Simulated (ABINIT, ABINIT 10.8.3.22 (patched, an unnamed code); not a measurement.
# KI (Pm-3m): changed settings of a GW run in ABINIT

Aim: change inputs of a GW run on KI (Pm-3m) and see what moves.

Calculated with ABINIT 10.8.3.22 (patched build); LDA and many-body steps on it, plane waves.

Most raw output is cut from this account.

**1. Set-up**

It takes space group Pm-3m (No. 221, cubic). The conventional cell has a = 4.291 Å, b = 4.291 Å, c = 4.291 Å, α = 90.00°, β = 90.00°, γ = 90.00°. Nearest to K lie 8 I at 3.72 Å. Nearest to I lie 8 K at 3.72 Å. Farther neighbours and most contacts between anions are not listed.

The cell and positions are those that the Materials Project relaxed with its own functionals (PBE, PBE+U or r2SCAN), kept fixed. This is not the form that KI usually takes at ambient conditions. Spin-orbit coupling is left out unless a step names it.

**2. Screening, 2×2×2 mesh, 60 bands, screening to 114.3 eV**

This step: ABINIT 10.8.3.22 (patched build); RPA screening on LDA, plane waves, norm-conserving pseudopotentials.

The RPA dielectric matrix is built and inverted for each q.

run.abi reads:

```
acell 3*1.0 Angstrom
rprim 
  4.291196660000 0.000000000000 0.000000000000
  0.000000000000 4.291196660000 0.000000000000
  0.000000000000 0.000000000000 4.291196660000
ntypat 2
znucl 19 53
natom 2
typat 1 2
xred 
  0.000000000000 0.000000000000 0.000000000000
  0.500000000000 0.500000000000 0.500000000000
pp_dirpath "pseudos"
pseudos "K.upf, I.upf"
ecut 32
ngkpt 2 2 2
nshiftk 1
shiftk 0 0 0
kptopt 1
chksymbreak 0
istwfk *1
occopt 1
irdwfk 1
optdriver 3
nband 60
ecuteps 4.2
inclvkb 2
awtr 1
symchi 1
indata_prefix "in"
outdata_prefix "out"
tmpdata_prefix "tmp"
```

On the command line:

```sh
$ abinit run.abi > log
```

Elapsed: 5.8 s, on 1 MPI rank of Arm Neoverse V2, shared host; peak memory 0.16 GiB.

This step gave:

- ε∞ with local fields, on this mesh, along the program's q direction: 4.537
- the same without local fields: 5.472
- plasma frequency: 16.71 eV
- plane waves in the screening matrix: 203

Local fields lower ε∞ by 17 %. On a Γ-centred mesh this coarse the value itself is usually too large, while a short band sum pulls it down.

**3. Base**

The self-energy is evaluated for the states that the input lists, and the levels follow from it, in one-shot runs by the linearised quasiparticle equation.

This step: G0W0 on LDA, plane waves, norm-conserving pseudopotentials.

run.abi, as its differences from that of step 2:

```diff
@@ -23,8 +23,17 @@
 irdwfk 1
-optdriver 3
+optdriver 4
 nband 60
+gwcalctyp 0
+ecutsigx 32
+symsigma 1
+nkptgw 2
+kptgw 
+  0.5000000000 0.5000000000 0.0000000000
+  0.0000000000 0.0000000000 0.0000000000
+bdgw 
+  6 10
+  6 11
 ecuteps 4.2
-inclvkb 2
-awtr 1
-symchi 1
+irdscr 1
+ppmodel 1
 indata_prefix "in"
```

On the command line:

```sh
$ abinit run.abi > log
```

It took 7.5 s on 1 MPI rank; peak memory 0.18 GiB.

This step gave:

```yaml
g0w0_gap_on_the_points_computed: 4.904 eV
starting_gap_on_the_mesh: 2.984 eV
k_of_the_valence_top: 0.5, 0.5, 0
k_of_the_conduction_bottom: 0, 0, 0
z_at_the_valence_top: 0.804
z_at_the_conduction_bottom: 0.834
least_direct_g0w0_gap_on_the_computed_points: 5.314 eV
```

The gap on the mesh goes from 2.98 eV to 4.90 eV, a correction of +1.92 eV.

**4. No symmetry in the self-energy**

run.abi, as its differences from that of step 3:

```diff
@@ -27,3 +27,3 @@
 ecutsigx 32
-symsigma 1
+symsigma 0
 nkptgw 2
```

On the command line:

```sh
$ abinit run.abi > log
```

Elapsed: 11 s, on 1 MPI rank; peak memory 0.18 GiB.

This step gave:

- G0W0 gap on the points computed: 4.904 eV
- starting gap on the mesh: 2.984 eV
- k of the valence top: 0.5, 0.5, 0
- k of the conduction bottom: 0, 0, 0
- Z at the valence top: 0.804
- Z at the conduction bottom: 0.834
- least direct G0W0 gap on the computed points: 5.313 eV

Against G0W0 in ABINIT (2×2×2 mesh, 60 bands, screening to 114.3 eV, Godby-Needs plasmon pole), the gap moves by +0.000 eV.

**5. Exchange cutoff of one hartree**

run.abi, as its differences from that of step 4:

```diff
@@ -26,4 +26,4 @@
 gwcalctyp 0
-ecutsigx 32
-symsigma 0
+ecutsigx 1
+symsigma 1
 nkptgw 2
```

On the command line:

```sh
$ abinit run.abi > log
```

Wall time 2.3 s (1 MPI rank); peak memory 0.15 GiB.

The run ended normally, though the input holds a fault or crude settings.

The fault put into this input: exchange cutoff of one hartree. It printed a gap of 4.29 eV, an artefact of the input.

**6. Side by side**

Times are wall times on 1 MPI rank of Arm Neoverse V2, shared host, good to a factor of about two. A run's time includes the screening step that it read.

```csv
run,mesh,bands,screening cutoff (eV),DFT gap (eV),gap on the mesh (eV),direct (eV),ε∞ used,time
base,2×2×2,60,114.3,2.984,4.904,5.314,4.54,13 s
no symmetry in the self-energy,2×2×2,60,114.3,2.984,4.904,5.313,4.54,17 s
```

**7. Results**

```
base                           : 4.904 eV
no symmetry in the self-energy : 4.904 eV
known limits                   : not at the basis limit; no spin-orbit coupling; coarse k mesh
```

In words: No symmetry in the self-energy: no change against base (keys changed: symsigma). Bands and cutoff are finite, so the gap is not at the basis limit. The miss can reach some tenths of an eV and take either sign; the mesh is an error of its own. In the G0W0 runs levels were corrected at 2 k points alone, so a gap called «on the mesh» is the least over those, and an edge elsewhere would be missed. The 2×2×2 mesh is coarse for this cell, which bears on the long-range parts of exchange and screening. The many-body steps are scalar-relativistic: spin-orbit coupling is not in them.

[Paths, hosts, dates, memory and timing lines, banners, echoed tables and standing remarks are left out of the program output.]

[Logs are printed without paths, hosts, clocks, repeated set-up lines and the standing remarks that a program may print on its own settings, such as how far it seeks lower states.]

[Runs of the session that timed out or met a known fault of the program may be left out.]

[Hosts, paths, dates, database ids (printed as entryN), source tags and the programs' standing remarks are cut or masked in the printed files.]

[G0W0 gaps are taken among the corrected bands and points alone; a level outside them can change the order at an edge.]

[Where the unnamed code stands beside ABINIT at settings called matched, ABINIT's density can come from a denser mesh and the files from another edition; pairs whose starting gaps differed by over 0.03 eV were left out, so agreement reads better than it is.]
